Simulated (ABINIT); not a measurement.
# Beyond one shot: CdSe (F-43m), part 2 of 3

Wanted: G0W0 and self-consistent gaps of CdSe (F-43m), with the cost of the cycles.

ABINIT 10.8.3; PBE and many-body steps on it, plane waves. Known limits of the many-body steps: not at the basis limit; mesh may overstate the screening; no spin-orbit coupling; coarse k mesh.

So far. Step 5 (evGW0, cycle 1): Against G0W0 in ABINIT (4×4×4 mesh, 173 bands, screening to 163.3 eV, Godby-Needs plasmon pole), the gap moves by +0.158 eV. This first cycle still uses the starting levels; it takes the full correction, at all points of the mesh, and its linearised value is 1.154 eV. Step 6 (evGW0, cycle 2): Against the cycle before, the gap moves by −0.060 eV.

## (7) evGW0, cycle 3

Level of this step: evGW0 on PBE, plane waves, norm-conserving pseudopotentials (ABINIT).

run.abi reads:

```
acell 3*1.0 Angstrom
rprim 
  -0.000000000000 3.070271198600 3.070271198600
  3.070271198600 -0.000000000000 3.070271198600
  3.070271198600 3.070271198600 0.000000000000
ntypat 2
znucl 48 34
natom 2
typat 1 2
xred 
  0.000000000000 0.000000000000 0.000000000000
  0.750000000000 0.750000000000 0.750000000000
pp_dirpath "pseudos"
pseudos "Cd.upf, Se.upf"
ecut 48
ngkpt 4 4 4
nshiftk 1
shiftk 0 0 0
kptopt 1
chksymbreak 0
istwfk *1
occopt 1
irdwfk 1
optdriver 4
nband 173
gwcalctyp 10
ecutsigx 48
symsigma 1
nkptgw 8
kptgw 
  0.0000000000 0.0000000000 0.0000000000
  0.2500000000 0.0000000000 0.0000000000
  0.5000000000 0.0000000000 0.0000000000
  0.2500000000 0.2500000000 0.0000000000
  0.5000000000 0.2500000000 0.0000000000
  -0.2500000000 0.2500000000 0.0000000000
  0.5000000000 0.5000000000 0.0000000000
  -0.2500000000 0.5000000000 0.2500000000
bdgw 
  15 29
  15 29
  15 29
  15 29
  15 29
  15 29
  15 29
  15 29
ecuteps 6
irdscr 1
ppmodel 1
irdqps 1
indata_prefix "in"
outdata_prefix "out"
tmpdata_prefix "tmp"
```

Run with:

```bash
$ OMP_NUM_THREADS=1 mpirun -n 8 abinit run.abi > log
```

What it wrote:

```text
.Version 10.8.3 of ABINIT. v10.8.2 released Aug 2026.

 Symmetries : space group F-4 3 m (#216); Bravais cF (face-center cubic)
[... echo of the input left out ...]
== DATASET  1 ==================================================================
-   mpi_nproc: 8, omp_nthreads: 1 (-1 if OMP is not activated)

--- !DatasetInfo
iteration_state: {dtset: 1, }
dimensions: {natom: 2, nkpt: 8, mband: 173, nsppol: 1, nspinor: 1, nspden: 1, mpw: 6230, }
cutoff_energies: {ecut:  48.0, pawecutdg:  -1.0, }
[...]
.  kptgw no:  3; Maximum DeltaE = (  -0.002   0.000) for band index:  6
[...]
.  kptgw no:  7; Maximum DeltaE = (   0.002   0.001) for band index: 14
.  kptgw no:  8; Maximum DeltaE = (   0.010  -0.002) for band index: 13

== END DATASET(S) ==============================================================
================================================================================

 -outvars: echo values of variables after computation  --------
           etotal      0.0000000000E+00
            nband         173
             nkpt           8
          spgroup         216
 [... the other variables as echoed above ...]

 Calculation completed.
```

The job ended after 5.2 min (8 MPI ranks of Intel Xeon Platinum 8259CL at 2.50GHz (Skylake/Cascade Lake), shared host; peak memory 4.6 GiB; 42 min of CPU time).

This step gave:

* quasiparticle gap on the mesh: 1.256 eV
* gap of the density functional on the mesh: 0.5472 eV
* k of the valence top: 0, 0, 0
* k of the conduction bottom: 0, 0, 0
* least direct quasiparticle gap on the computed points: 1.256 eV

Against the cycle before, the gap moves by +0.004 eV.

## (8) Screening, 4×4×4 mesh, 173 bands, screening to 163.3 eV

This step: RPA screening on PBE, plane waves, norm-conserving pseudopotentials.

run.abi reads:

```
acell 3*1.0 Angstrom
rprim 
  -0.000000000000 3.070271198600 3.070271198600
  3.070271198600 -0.000000000000 3.070271198600
  3.070271198600 3.070271198600 0.000000000000
ntypat 2
znucl 48 34
natom 2
typat 1 2
xred 
  0.000000000000 0.000000000000 0.000000000000
  0.750000000000 0.750000000000 0.750000000000
pp_dirpath "pseudos"
pseudos "Cd.upf, Se.upf"
ecut 48
ngkpt 4 4 4
nshiftk 1
shiftk 0 0 0
kptopt 1
chksymbreak 0
istwfk *1
occopt 1
irdwfk 1
optdriver 3
nband 173
ecuteps 6
inclvkb 2
awtr 1
symchi 1
gwcalctyp 10
mbpt_sciss 0.935 eV
nqptdm 1
qptdm 
  0 0 0
indata_prefix "in"
outdata_prefix "out"
tmpdata_prefix "tmp"
```

What it wrote:

```text
.Version 10.8.3 of ABINIT. v10.8.2 released Aug 2026.

 Symmetries : space group F-4 3 m (#216); Bravais cF (face-center cubic)
[... echo of the input left out ...]
== DATASET  1 ==================================================================
-   mpi_nproc: 8, omp_nthreads: 1 (-1 if OMP is not activated)

--- !DatasetInfo
iteration_state: {dtset: 1, }
dimensions: {natom: 2, nkpt: 8, mband: 173, nsppol: 1, nspinor: 1, nspden: 1, mpw: 6230, }
cutoff_energies: {ecut:  48.0, pawecutdg:  -1.0, }
electrons: {nelect:   4.40000000E+01, charge:   0.00000000E+00, occopt:   1.00000000E+00, tsmear:   1.00000000E-02, }

 SCREENING: Calculation of the susceptibility and dielectric matrices

 Based on a program developped by R.W. Godby, V. Olevano, G. Onida, and L. Reining.
 Incorporated in ABINIT by V. Olevano, G.-M. Rignanese, and M. Torrent.
.Using double precision arithmetic ; gwpc =  8

[... cell and pseudopotentials left out ...]
--------------------------------------------------------------------------------

 ==== K-mesh for the wavefunctions ====
 Number of points in the irreducible wedge :     8
[... list of points left out ...]
 Together with 24 symmetry operations and time-reversal symmetry
 yields    64 points in the full Brillouin Zone.

 ==== Q-mesh for the screening function ====
 Number of points in the irreducible wedge :     8
[... list of points left out ...]
 Together with 24 symmetry operations and time-reversal symmetry
 yields    64 points in the full Brillouin Zone.

 setmesh: FFT mesh size selected  =    36x   36x   36
          total number of points  =        46656

 vcoul_init : cutoff-mode = AUXILIARY_FUNCTION
 q-points for optical limit:   1
     1)      0.000010    0.000020    0.000030

 Dielectric matrix will be calculated only for some
 selected q points provided by the user through the input variables
 nqptdm and qptdm

- screening: taking advantage of time-reversal symmetry
- Maximum band index for partially occupied states nbvw = 22
- Remaining bands to be divided among processors   nbcw = 151
- Number of bands treated by each node ~18

 rdqps: reading QP wavefunctions of the previous step
        looking for file in_QPS
 file not found, 1st iteration initialized with KS eigenelements

 screening : performing a first self-consistency
 update of the energies in W by a scissor operator
 applying a scissor operator of [eV] :   0.935

 Number of electrons calculated from density =   44.0000; Expected =   44.0000
 average of density, n =  0.112641
 r_s =    1.2845
 omega_plasma =   32.3745 [eV]

 calculating chi0 at frequencies [eV] :
  1    0.000000E+00    0.000000E+00
  2    0.000000E+00    3.237453E+01

--------------------------------------------------------------------------------
  q-point number  1        q = ( 0.000000, 0.000000, 0.000000) [r.l.u.]
--------------------------------------------------------------------------------
[... chi0 elements left out ...]
 For q-point:  0.000010 0.000020 0.000030
  dielectric constant =  22.6018
  dielectric constant without local fields =  23.3820

  Average fulfillment of the sum rule on Im[epsilon] for q-point    1 :     55.80  [%]
[... wings left out ...]
== END DATASET(S) ==============================================================
================================================================================

 -outvars: echo values of variables after computation  --------
           etotal      0.0000000000E+00
            nband         173
             nkpt           8
          spgroup         216
 [... the other variables as echoed above ...]

 Calculation completed.
```

Run time: 20 s. Hardware: 8 MPI ranks; peak memory 3 GiB; 2.6 min of CPU time.

This step gave:

```yaml
eps_infinity_with_local_fields_on_this_mesh_along_the_program_s_q_direction: 22.60
the_same_without_local_fields: 23.38
plasma_frequency: 32.37 eV
plane_waves_in_the_screening_matrix: 283
```

This screening uses the functional's bands under a rigid shift, the mean opening of the cycle before.

## (9) Screening, 4×4×4 mesh, 173 bands, screening to 163.3 eV

This step: RPA screening on PBE from quasiparticle energies, plane waves, norm-conserving pseudopotentials.

run.abi, as its differences from that of step 8:

```diff
@@ -29,7 +29,13 @@
 symchi 1
+irdqps 1
 gwcalctyp 10
-mbpt_sciss 0.935 eV
-nqptdm 1
+nqptdm 7
 qptdm 
-  0 0 0
+  0.2500000000 0.0000000000 0.0000000000
+  0.5000000000 0.0000000000 0.0000000000
+  0.2500000000 0.2500000000 0.0000000000
+  0.5000000000 0.2500000000 0.0000000000
+  -0.2500000000 0.2500000000 0.0000000000
+  0.5000000000 0.5000000000 0.0000000000
+  -0.2500000000 0.5000000000 0.2500000000
 indata_prefix "in"
```

mrgscr.stdin reads:

```
2
merged
q0_SCR
out_SCR
1
```

Run with:

```bash
$ OMP_NUM_THREADS=1 mpirun -n 8 abinit run.abi > log; mrgscr < mrgscr.stdin
```

What it wrote:

```text
.Version 10.8.3 of ABINIT. v10.8.2 released Aug 2026.

 Symmetries : space group F-4 3 m (#216); Bravais cF (face-center cubic)
[... echo of the input left out ...]
== DATASET  1 ==================================================================
-   mpi_nproc: 8, omp_nthreads: 1 (-1 if OMP is not activated)

--- !DatasetInfo
iteration_state: {dtset: 1, }
dimensions: {natom: 2, nkpt: 8, mband: 173, nsppol: 1, nspinor: 1, nspden: 1, mpw: 6230, }
cutoff_energies: {ecut:  48.0, pawecutdg:  -1.0, }
[...]
q-point number  1        q = ( 0.250000, 0.000000, 0.000000) [r.l.u.]
--------------------------------------------------------------------------------
[... chi0 elements left out ...]
  Average fulfillment of the sum rule on Im[epsilon] for q-point    2 :     65.16  [%]

--------------------------------------------------------------------------------
  q-point number  2        q = ( 0.500000, 0.000000, 0.000000) [r.l.u.]
--------------------------------------------------------------------------------
[... chi0 elements left out ...]
  Average fulfillment of the sum rule on Im[epsilon] for q-point    3 :     61.03  [%]

 [... 5 further q-points ...]
```

Elapsed: 2.4 min, on 8 MPI ranks; peak memory 2.9 GiB.

Numbers from this step:

| Property | Result |
| --- | --- |
| plasma frequency | 32.37 eV |
| plane waves in the screening matrix | 283 |

This screening reads the quasiparticle levels of the cycle before.

## (10) evGW, cycle 1

This step: evGW on PBE, plane waves, norm-conserving pseudopotentials.

run.abi, as its differences from that of step 9:

```diff
@@ -23,12 +23,10 @@
 irdwfk 1
-optdriver 3
+optdriver 4
 nband 173
-ecuteps 6
-inclvkb 2
-awtr 1
-symchi 1
-irdqps 1
 gwcalctyp 10
-nqptdm 7
-qptdm 
+ecutsigx 48
+symsigma 1
+nkptgw 8
+kptgw 
+  0.0000000000 0.0000000000 0.0000000000
   0.2500000000 0.0000000000 0.0000000000
@@ -40,2 +38,15 @@
   -0.2500000000 0.5000000000 0.2500000000
+bdgw 
+  15 29
+  15 29
+  15 29
+  15 29
+  15 29
+  15 29
+  15 29
+  15 29
+ecuteps 6
+irdscr 1
+ppmodel 1
+irdqps 1
 indata_prefix "in"
```

Run with:

```bash
$ OMP_NUM_THREADS=1 mpirun -n 8 abinit run.abi > log
```

What it wrote:

```text
.Version 10.8.3 of ABINIT. v10.8.2 released Aug 2026.

 Symmetries : space group F-4 3 m (#216); Bravais cF (face-center cubic)
[... echo of the input left out ...]
== DATASET  1 ==================================================================
-   mpi_nproc: 8, omp_nthreads: 1 (-1 if OMP is not activated)

--- !DatasetInfo
iteration_state: {dtset: 1, }
dimensions: {natom: 2, nkpt: 8, mband: 173, nsppol: 1, nspinor: 1, nspden: 1, mpw: 6230, }
cutoff_energies: {ecut:  48.0, pawecutdg:  -1.0, }
[...]
.  kptgw no:  3; Maximum DeltaE = (  -0.165   0.000) for band index: 15
[...]
.  kptgw no:  7; Maximum DeltaE = (  -0.185   0.000) for band index:  3
.  kptgw no:  8; Maximum DeltaE = (  -0.154   0.000) for band index:  4

== END DATASET(S) ==============================================================
================================================================================

 -outvars: echo values of variables after computation  --------
           etotal      0.0000000000E+00
            nband         173
             nkpt           8
          spgroup         216
 [... the other variables as echoed above ...]

 Calculation completed.
```

It took 5 min on 8 MPI ranks; peak memory 4.6 GiB.

This step gave:

```yaml
quasiparticle_gap_on_the_mesh: 1.416 eV
gap_of_the_density_functional_on_the_mesh: 0.5472 eV
k_of_the_valence_top: 0, 0, 0
k_of_the_conduction_bottom: 0, 0, 0
least_direct_quasiparticle_gap_on_the_computed_points: 1.416 eV
```

Against G0W0 in ABINIT (4×4×4 mesh, 173 bands, screening to 163.3 eV, Godby-Needs plasmon pole), the gap moves by +0.262 eV.

## (11) Screening, 4×4×4 mesh, 173 bands, screening to 163.3 eV

This step: RPA screening on PBE, plane waves, norm-conserving pseudopotentials.

run.abi reads:

```
acell 3*1.0 Angstrom
rprim 
  -0.000000000000 3.070271198600 3.070271198600
  3.070271198600 -0.000000000000 3.070271198600
  3.070271198600 3.070271198600 0.000000000000
ntypat 2
znucl 48 34
natom 2
typat 1 2
xred 
  0.000000000000 0.000000000000 0.000000000000
  0.750000000000 0.750000000000 0.750000000000
pp_dirpath "pseudos"
pseudos "Cd.upf, Se.upf"
ecut 48
ngkpt 4 4 4
nshiftk 1
shiftk 0 0 0
kptopt 1
chksymbreak 0
istwfk *1
occopt 1
irdwfk 1
optdriver 3
nband 173
ecuteps 6
inclvkb 2
awtr 1
symchi 1
gwcalctyp 10
mbpt_sciss 1.126 eV
nqptdm 1
qptdm 
  0 0 0
indata_prefix "in"
outdata_prefix "out"
tmpdata_prefix "tmp"
```

What it wrote:

```text
.Version 10.8.3 of ABINIT. v10.8.2 released Aug 2026.

 Symmetries : space group F-4 3 m (#216); Bravais cF (face-center cubic)
[... echo of the input left out ...]
== DATASET  1 ==================================================================
-   mpi_nproc: 8, omp_nthreads: 1 (-1 if OMP is not activated)

--- !DatasetInfo
iteration_state: {dtset: 1, }
dimensions: {natom: 2, nkpt: 8, mband: 173, nsppol: 1, nspinor: 1, nspden: 1, mpw: 6230, }
cutoff_energies: {ecut:  48.0, pawecutdg:  -1.0, }
[...]
[... chi0 elements left out ...]
 For q-point:  0.000010 0.000020 0.000030
  dielectric constant =  20.5805
  dielectric constant without local fields =  21.3051

  Average fulfillment of the sum rule on Im[epsilon] for q-point    1 :     56.02  [%]
[... wings left out ...]
== END DATASET(S) ==============================================================
================================================================================

 -outvars: echo values of variables after computation  --------
           etotal      0.0000000000E+00
            nband         173
             nkpt           8
          spgroup         216
 [... the other variables as echoed above ...]

 Calculation completed.
```

Wall time 17 s (8 MPI ranks); peak memory 3 GiB; 2.2 min of CPU time.

This step gave:

```
ε∞ with local fields, on this mesh, along the program's q direction : 20.58
the same without local fields                                       : 21.31
plasma frequency                                                    : 32.37 eV
plane waves in the screening matrix                                 : 283
```

This screening uses the functional's bands under a rigid shift, the mean opening of the cycle before.

## (12) Screening, 4×4×4 mesh, 173 bands, screening to 163.3 eV

This step: RPA screening on PBE from quasiparticle energies, plane waves, norm-conserving pseudopotentials.

run.abi, as its differences from that of step 11:

```diff
@@ -29,7 +29,13 @@
 symchi 1
+irdqps 1
 gwcalctyp 10
-mbpt_sciss 1.126 eV
-nqptdm 1
+nqptdm 7
 qptdm 
-  0 0 0
+  0.2500000000 0.0000000000 0.0000000000
+  0.5000000000 0.0000000000 0.0000000000
+  0.2500000000 0.2500000000 0.0000000000
+  0.5000000000 0.2500000000 0.0000000000
+  -0.2500000000 0.2500000000 0.0000000000
+  0.5000000000 0.5000000000 0.0000000000
+  -0.2500000000 0.5000000000 0.2500000000
 indata_prefix "in"
```

mrgscr.stdin is that of step 9.

Run with:

```bash
$ OMP_NUM_THREADS=1 mpirun -n 8 abinit run.abi > log; mrgscr < mrgscr.stdin
```

What it wrote:

```text
.Version 10.8.3 of ABINIT. v10.8.2 released Aug 2026.

 Symmetries : space group F-4 3 m (#216); Bravais cF (face-center cubic)
[... echo of the input left out ...]
== DATASET  1 ==================================================================
-   mpi_nproc: 8, omp_nthreads: 1 (-1 if OMP is not activated)

--- !DatasetInfo
iteration_state: {dtset: 1, }
dimensions: {natom: 2, nkpt: 8, mband: 173, nsppol: 1, nspinor: 1, nspden: 1, mpw: 6230, }
cutoff_energies: {ecut:  48.0, pawecutdg:  -1.0, }
[...]
q-point number  1        q = ( 0.250000, 0.000000, 0.000000) [r.l.u.]
--------------------------------------------------------------------------------
[... chi0 elements left out ...]
  Average fulfillment of the sum rule on Im[epsilon] for q-point    2 :     65.66  [%]

--------------------------------------------------------------------------------
  q-point number  2        q = ( 0.500000, 0.000000, 0.000000) [r.l.u.]
--------------------------------------------------------------------------------
[... chi0 elements left out ...]
  Average fulfillment of the sum rule on Im[epsilon] for q-point    3 :     61.35  [%]

 [... 5 further q-points ...]
```

Elapsed: 1.8 min, on 8 MPI ranks; peak memory 2.9 GiB.

Numbers from this step:

```yaml
plasma_frequency: 32.37 eV
plane_waves_in_the_screening_matrix: 283
```

This screening reads the quasiparticle levels of the cycle before.

## (13) evGW, cycle 2

This step: evGW on PBE, plane waves, norm-conserving pseudopotentials.

run.abi, as its differences from that of step 12:

```diff
@@ -23,12 +23,10 @@
 irdwfk 1
-optdriver 3
+optdriver 4
 nband 173
-ecuteps 6
-inclvkb 2
-awtr 1
-symchi 1
-irdqps 1
 gwcalctyp 10
-nqptdm 7
-qptdm 
+ecutsigx 48
+symsigma 1
+nkptgw 8
+kptgw 
+  0.0000000000 0.0000000000 0.0000000000
   0.2500000000 0.0000000000 0.0000000000
@@ -40,2 +38,15 @@
   -0.2500000000 0.5000000000 0.2500000000
+bdgw 
+  15 29
+  15 29
+  15 29
+  15 29
+  15 29
+  15 29
+  15 29
+  15 29
+ecuteps 6
+irdscr 1
+ppmodel 1
+irdqps 1
 indata_prefix "in"
```

Run with:

```bash
$ OMP_NUM_THREADS=1 mpirun -n 8 abinit run.abi > log
```

What it wrote:

```text
.Version 10.8.3 of ABINIT. v10.8.2 released Aug 2026.

 Symmetries : space group F-4 3 m (#216); Bravais cF (face-center cubic)
[... echo of the input left out ...]
== DATASET  1 ==================================================================
-   mpi_nproc: 8, omp_nthreads: 1 (-1 if OMP is not activated)

--- !DatasetInfo
iteration_state: {dtset: 1, }
dimensions: {natom: 2, nkpt: 8, mband: 173, nsppol: 1, nspinor: 1, nspden: 1, mpw: 6230, }
cutoff_energies: {ecut:  48.0, pawecutdg:  -1.0, }
[...]
.  kptgw no:  3; Maximum DeltaE = (  -0.024   0.000) for band index: 15
[...]
.  kptgw no:  7; Maximum DeltaE = (  -0.021   0.000) for band index: 15
.  kptgw no:  8; Maximum DeltaE = (  -0.007   0.000) for band index:  5

== END DATASET(S) ==============================================================
================================================================================

 -outvars: echo values of variables after computation  --------
           etotal      0.0000000000E+00
            nband         173
             nkpt           8
          spgroup         216
 [... the other variables as echoed above ...]

 Calculation completed.
```

Wall time 4.9 min (8 MPI ranks); peak memory 4.6 GiB; 40 min of CPU time.

Numbers from this step:

```yaml
quasiparticle_gap_on_the_mesh: 1.433 eV
gap_of_the_density_functional_on_the_mesh: 0.5472 eV
k_of_the_valence_top: 0, 0, 0
k_of_the_conduction_bottom: 0, 0, 0
least_direct_quasiparticle_gap_on_the_computed_points: 1.433 eV
```

Against the cycle before, the gap moves by +0.017 eV.

(Continued in part 3 of 3.)

[Paths, hosts, dates, memory and timing lines, banners, echoed tables and standing remarks are left out of the program output.]

[Logs are printed without paths, hosts, clocks, repeated set-up lines and the standing remarks that a program may print on its own settings, such as how far it seeks lower states.]

[Runs of the session that timed out or met a known fault of the program may be left out.]

[Hosts, paths, dates, database ids (printed as entryN), source tags and the programs' standing remarks are cut or masked in the printed files.]

[G0W0 gaps are taken among the corrected bands and points alone; a level outside them can change the order at an edge.]

[Where the unnamed code stands beside ABINIT at settings called matched, ABINIT's density can come from a denser mesh and the files from another edition; pairs whose starting gaps differed by over 0.03 eV were left out, so agreement reads better than it is.]
